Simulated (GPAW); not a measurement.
Two runs on NaHF2 (R-3m).

It takes space group R-3m (No. 166, trigonal). The conventional cell has a = 3.474 Å, b = 3.474 Å, c = 13.750 Å, α = 90.00°, β = 90.00°, γ = 120.00°. Na has 6 F at 2.32 Å nearest. Nearest to H lie 2 F at 1.13 Å. Nearest to F lie 1 H at 1.13 Å and 3 Na at 2.32 Å. Farther neighbours and most contacts between anions are not listed.

```xyz
4
Lattice="1.7370 1.0029 4.5833 -1.7370 1.0029 4.5833 0.0000 -2.0057 4.5833" Properties=species:S:1:pos:R:3 pbc="T T T"
Na    0.0000    0.0000    0.0000
H     0.0000    0.0000    6.8750
F     0.0000    0.0000    5.7420
F     0.0000    0.0000    8.0080
```

The cell and positions come from the Crystallography Open Database and are kept as given unless a step says otherwise.

The first (GPAW, G0W0 on LDA, PAW, 4×4×4 mesh, 142 bands, screening to 120 eV, Godby-Needs plasmon pole) moved the gap on the mesh from 6.60 eV to 11.19 eV.

What gap does the second give (GPAW, G0W0 on LDA, PAW, 4×4×4 mesh, 142 bands, screening to 120 eV, full frequency, Hilbert transform)?

11.22 eV, that is +0.03 eV from the first. These two treatments agree here; that need not hold for other pole counts or grids.

These stock PAW sets were not made for GW.

In the G0W0 run levels were corrected at 2 k points alone, so a gap called «on the mesh» is the least over those, and an edge elsewhere would be missed.

Wall times in the study that this comes from, which may hold more runs than are used here (GPAW, LDA, NaHF2, 4 atoms, cutoff 600 eV), all on 4 MPI ranks of Arm Neoverse V1, shared host:

| run | k-mesh | bands | screening cutoff | frequencies | wall time |
| --- | --- | --- | --- | --- | --- |
| SCF | 8×8×8 | – | – | – | 20 s |
| states at fixed density | 4×4×4 | 317 | – | – | 30 s |
| G0W0 | 4×4×4 | 142 | 120 eV | plasmon pole | 1.8 min |
| G0W0 | 4×4×4 | 142 | 120 eV | full frequency | 2.8 min |

Each time is that of one step. Some steps read the files of earlier runs, which need not all be listed here.

[Paths, hosts, dates, memory and timing lines, banners, echoed tables and standing remarks are left out of the program output.]

[Logs are printed without paths, hosts, clocks, repeated set-up lines and the standing remarks that a program may print on its own settings, such as how far it seeks lower states.]

[Runs of the session that timed out or met a known fault of the program may be left out.]

[Hosts, paths, dates, database ids (printed as entryN), source tags and the programs' standing remarks are cut or masked in the printed files.]
